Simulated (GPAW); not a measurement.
# Monolayer T-NbTe2: surface electronic structure, part 5 of 5

How far below the vacuum do the levels of monolayer T-NbTe2 lie, and where along the normal do they sit? The plain 1×1 cell leaves out the charge-density wave that the real sheet forms. Spin–orbit coupling is left out of the bands unless a step names it.

GPAW 26.7.0; DFT, PBEsol, PAW datasets of GPAW, plane waves, scalar-relativistic (the session's first sound run).

So far, work function, upper face (eV): step 3 (relaxing the atoms, PBEsol, GPAW) 4.73; step 4 (bands by layer, PBEsol, GPAW) 4.73; step 5 (with LDA) 4.92.

## (6) Another try

In this try the input is made faulty on purpose, to show what that does.

This step: DFT, PBEsol, PAW datasets of GPAW, plane waves, scalar-relativistic; changed: kpts = [1, 1, 1] (GPAW 26.7.0).

run.py reads:

```python
import json
import numpy as np
from ase import Atoms
from ase.parallel import paropen
from gpaw import GPAW, PW, FermiDirac, Mixer, MixerDif, setup_paths

setup_paths.insert(0, '.')
atoms = Atoms(['Te', 'Nb', 'Te'],
              cell=[[3.720464, 0.0, 0.0], [-1.860232, 3.222016, 0.0], [0.0, 0.0, 18.636577]],
              scaled_positions=[[0.333333, 0.666667, 0.596051], [-0.0, -0.0, 0.5], [0.666667, 0.333333, 0.403949]],
              pbc=(True, True, True))
params = dict(mode=PW(420),
              xc='PBEsol',
              kpts={'size': (1, 1, 1), 'gamma': True},
              occupations=FermiDirac(0.05),
              nbands=-8,
              maxiter=60,
              txt='gs.txt',
              mixer=Mixer(0.05, 8, 80))
atoms.calc = calc = GPAW(**params)
atoms.get_potential_energy()
ef = calc.get_fermi_level()
nk, ns = len(calc.get_ibz_k_points()), calc.get_number_of_spins()
out = dict(free=atoms.get_potential_energy(force_consistent=True), ef=ef, nel=calc.get_number_of_electrons(), cell=atoms.cell[:], frac=atoms.get_scaled_positions(wrap=False),
           eig=[[calc.get_eigenvalues(k, s) for k in range(nk)] for s in range(ns)], forces=atoms.get_forces(apply_constraint=False))
out['v'] = calc.get_electrostatic_potential().mean(axis=(0, 1))
dos = calc.dos(shift_fermi_level=False)
e = ef + np.arange(-30, 12, 0.05)
out['e'], out['dos'] = e - ef, dos.raw_dos(e, width=0.15)
with paropen('out.json', 'w') as f:
    json.dump(out, f, default=lambda a: a.tolist())
```

Command:

```sh
> gpaw-setup -f PBEsol Te > setup.log
> gpaw-setup -f PBEsol Nb > setup.log
> OMP_NUM_THREADS=1 mpirun -n 4 gpaw python run.py > run.log
```

What it wrote:

```text
__  _  _
 | _ |_)|_||  |
 |__||  | ||/\| - 26.7.0

units:  Angstrom and eV
cores:  4
OpenMP: True

Versions:

Paths:

Git-hashes:

OMP_NUM_THREADS: 1

Environment variables:
  GPAW_CPUPY:          False
  GPAW_DEBUG:          False
  GPAW_MPI_BACKEND:    cgpaw
  GPAW_MPI_OPTIONS:    None
  GPAW_NO_C_EXTENSION: False
  GPAW_NO_GPU_MPI:     False
  GPAW_TRACE:          False
  GPAW_USE_GPUS:       False

Input parameters:
  mode=PW(ecut=420.0),
  kpts=MonkhorstPack(size=(1, 1, 1), gamma=True),
  maxiter=60,
  mixer=Pulay(name='pulay', nmaxold=8, beta=0.05, weight=80, sigma=0.015, g_ss=None),
  nbands=-8,
  occupations=Occupations(name='fermi-dirac', width=0.05, fixmagmom=False),
  xc=XC(name='PBEsol')

Diagonalizing LCAO Hamiltonian
Converting LCAO to pw mode

        Te

       Nb

            Te

Atoms  # Å, Bohr magnetons
|   | symbol |         x |        y |         z |    initial magnetic moments |
|---|--------|-----------|----------|-----------|-----------------------------|
| 0 |     Te | -0.000002 | 2.148012 | 11.108350 | ( 0.0000,  0.0000,  0.0000) |
| 1 |     Nb |  0.000000 | 0.000000 |  9.318288 | ( 0.0000,  0.0000,  0.0000) |
| 2 |     Te |  1.860234 | 1.074004 |  7.528227 | ( 0.0000,  0.0000,  0.0000) |

Unit cell  # Å
| periodic |         x |        y |         z |   lengths |     angles |
|----------|-----------|----------|-----------|-----------|------------|
|      yes |  3.720464 | 0.000000 |  0.000000 |  3.720464 |  90.000000 |
|      yes | -1.860232 | 3.222016 |  0.000000 |  3.720464 |  90.000000 |
|      yes |  0.000000 | 0.000000 | 18.636577 | 18.636577 | 120.000003 |

Number of symmetries: 2
Symmetry operations  # r_c * U_cc + t_c -> r_c
|   | kind |            matrix            |
|---|------|------------------------------|
| 0 |  E   |  1, 0, 0,  0, 1, 0,  0, 0, 1 |
| 1 |  i   | -1, 0, 0,  0,-1, 0,  0, 0,-1 |

BZ-sampling:
  Number of BZ points: 1
  Number of IBZ points: 1

  Monkhorst-Pack size: [1, 1, 1]
  Monkhorst-Pack shift: [0, 0, 0]

K-points  # in reciprocal-cell coordinates
|   |                                coordinates |     weight |
|---|--------------------------------------------|------------|
| 0 | (  0.00000000,   0.00000000,   0.00000000) | 1.00000000 |

Plane wave coefficients: 2198
Cutoff: 420.0 eV

Spin-components: 1 (collinear spins)
Bands:           20
Projectors:      16
Spin-degeneracy: 2
Datatype:        float64

  Storage: CPU
  Wave functions: 703_360 bytes (175_840 per core)
  Projectors: 808_864 bytes (202_216 per core)

Parallelization:
  kpt:    1
  domain: 4
  band:   1

Density:
  Valence electrons: 25.0
  Components: 1
  Grid points: [18 18 90]
  Charge: 0.0  # |e|

Potential:
  Grid points: [18 18 90]

species:
  Te:
    name:    Tellurium
    Z:       52.0
    valence: 6
    core:    46
    charge:  0.0  # [|e|]
    compensation charges:
      type: gauss
      rc: 0.36  # [Å]
      lmax: 2
    cutoffs:
      filter: 2.09  # [Å]
      core: 3.17  # [Å]
    projectors
    | kind |    occ | energy [eV] | rcut [Å] |
    |------|--------|-------------|----------|
    |   5s |  2.000 |     -15.132 |    1.180 |
    |   5p |  4.000 |      -5.970 |    1.196 |
    |    s |        |      12.080 |    1.180 |
    |    p |        |      21.241 |    1.196 |
    |    d |        |       0.000 |    1.238 |

    Using partial waves for Te as LCAO basis

  Nb:
    name:    Niobium
    Z:       41.0
    valence: 13
    core:    28
    charge:  0.0  # [|e|]
    compensation charges:
      type: gauss
      rc: 0.40  # [Å]
      lmax: 2
    cutoffs:
      filter: 2.35  # [Å]
      core: 1.51  # [Å]
    projectors
    | kind |    occ | energy [eV] | rcut [Å] |
    |------|--------|-------------|----------|
    |   4s |  2.000 |     -58.318 |    1.323 |
    |   5s |  1.000 |      -4.011 |    1.323 |
    |   4p |  6.000 |     -34.497 |    1.323 |
    |   5p |  0.000 |      -1.086 |    1.323 |
    |   4d |  4.000 |      -3.056 |    1.244 |
    |    d |        |      24.155 |    1.244 |

    Using partial waves for Nb as LCAO basis

Reference energy: -473272.429155  # eV

eigensolver:
  PPCG
  Converge bands: occupied
  niter=2

density mixing:
  Pulay-Mixer
  Linear mixing parameters: 0.05
  Old densities: 8
  Fourier metric: weight=80, sigma=0.015

occupation numbers:
  Fermi-Dirac:
    width: 0.0500  # eV

poisson solver:
  ecut: 3360.0  # eV

xc functional:
  name: PBEsol with 2 nearest neighbor stencil

Initialization done in: 0.946 s

convergence criteria:
- Maximum [total energy] change in last 3 cyles: 0.0005 eV / valence electron
- Maximum integral of absolute [dens]ity change: 0.0001 electrons / valence electron
- Maximum integral of absolute [eigenst]ate change: 4e-08 eV^2 / valence electron
maximum number of iterations: 60

SCF iterations
|iter     |     time |      energy | eigst |  dens |
|---------|----------|-------------|-------|-------|
|iter:   1|       0s |   -8.134065 | +0.09 |       |
|iter:   2|       0s |   -8.155093 | -0.89 | -0.93 |
|iter:   3|       0s |   -8.048341 | -2.72 | -0.91 |
|iter:   4|       0s |   -8.047893 | -1.10 | -0.96 |
|iter:   5|       0s |   -7.753839 | -1.67 | -0.75 |
|iter:   6|       1s |   -7.744130 | -3.46 | -1.16 |
|iter:   7|       1s |   -7.582446 | -2.51 | -1.16 |
|iter:   8|       1s |   -7.559548 | -3.25 | -1.59 |
|iter:   9|       1s |   -7.589253 | -3.32 | -1.94 |
|iter:  10|       1s |   -7.580621 | -2.94 | -1.58 |
|iter:  11|       1s |   -7.571603 | -3.13 | -1.28 |
|iter:  12|       1s |   -7.573971c| -4.80 | -2.30 |
|iter:  13|       2s |   -7.569203c| -4.50 | -2.07 |
|iter:  14|       2s |   -7.568893c| -5.90 | -2.84 |
|iter:  15|       2s |   -7.568550c| -6.65 | -2.99 |
|iter:  16|       2s |   -7.568429c| -7.31 | -3.26 |
|iter:  17|       2s |   -7.568270c| -7.26 | -3.44 |
|iter:  18|       2s |   -7.568106c| -7.43c| -3.89 |
|iter:  19|       2s |   -7.568182c| -7.46c| -4.01c|

Converged in 19 steps
SCF loop duration: 2.496 s (0.131 s/step)
Energy contributions relative to reference atoms: (reference = -473272.429155)

Energy contributions:
  Kinetic:          44.097197
  Coulomb:         -34.279121
  Zero:              0.120049
  External:          0.000000
  Xc:              -17.385058
  Entropy:          -0.242499
  Spinorbit:         0.000000
  ----------------------------
  Free energy:      -7.689431
  Extrapolated:     -7.568182

dipole moment: (-6.792264, -11.764545, -0.000530)  # |e|*Ang

Fermi level: -0.534
Eigenvalues  # (at kpt = [0.000, 0.000, 0.000])
| band index |      eig [eV] | occ [0-2] |
|------------|---------------|-----------|
|          0 |       -55.058 |     2.000 |
|        ... |               |           |
|          5 |       -12.833 |     2.000 |
|          6 |        -5.672 |     2.000 |
|          7 |        -3.018 |     2.000 |
|          8 |        -3.018 |     2.000 |
|          9 |        -2.823 |     2.000 |
|         10 |        -0.646 |     1.805 |
|         11 |        -0.567 |     1.312 |
|         12 |        -0.567 |     1.312 |
|         13 |        -0.445 |     0.285 |
|         14 |        -0.445 |     0.285 |
|         15 |         2.802 |     0.000 |
|         16 |         2.802 |     0.000 |
|         17 |         3.610 |     0.000 |
|         18 |         4.066 |     0.000 |
|         19 |         4.419 |     0.000 |

Gap: 0.122 eV
Transition (v -> c):
  (s=0, k=0, n=12, [0.00, 0.00, 0.00]) -> (s=0, k=0, n=13, [0.00, 0.00, 0.00])
No difference between direct/indirect transitions

Forces  # eV/Ang
|        x |        y |        z |
|----------|----------|----------|
| -0.00002 | -0.00003 |  0.47468 |  # Te   0
|  0.00000 |  0.00000 |  0.00000 |  # Nb   1
|  0.00002 |  0.00003 | -0.47468 |  # Te   2

Force computation time: 0.016  # s
```

The job ended after 5.6 s (4 MPI ranks of Arm Neoverse V1, shared host).

The run finished. A setting was moved off its sound value on purpose, so it serves as a test and not as the result.

The fault put into the input: one k-point for a small cell (kpts = [1, 1, 1]).

The two runs compared:

| quantity | this run | sound run | difference |
| --- | --- | --- | --- |
| free energy (eV) | -7.6894 | -19.401 | 11.7 |
| Fermi energy (eV) | -0.53429 | -0.34146 | -0.193 |
| work function, upper face (eV) | 5.5539 | 4.7266 | 0.827 |
| work function, lower face (eV) | 5.5539 | 4.7266 | 0.827 |
| DOS at the Fermi level (states/eV/cell) | 29.214 | 2.532 | 26.7 |

One result that differs is the free energy, -7.69 eV against -19.4 eV.

## (7) What came out

```json
{
  "work function": "4.73 eV"
}
```

What this shows: The Fermi level of monolayer T-NbTe2 lies 4.73 eV below the vacuum. With LDA, the work function moves from 4.73 to 4.92 eV. The structure comes from a computed Materials Project entry, not from a measurement. This material forms a charge-density wave below an ordering temperature, which the 1×1 cell can't hold. The in-plane lattice is the parent's, not this functional's own. Small or evenly spaced maxima in the DOS and spectra can be ripples of the k-mesh. Spin–orbit coupling is left out, which matters for the heavy atoms here.

[Logs are printed without paths, hosts, clocks, repeated set-up lines and the standing remarks that a program may print on its own settings, such as how far it seeks lower states.]

[Hosts, paths, dates, database ids (printed as entryN), source tags and the programs' standing remarks are cut or masked in the printed files.]

[Maps of the electrostatic potential energy from the unnamed code leave out the sawtooth potential of an applied field or a dipole correction, so their vacuum need not be flat; work functions include it.]
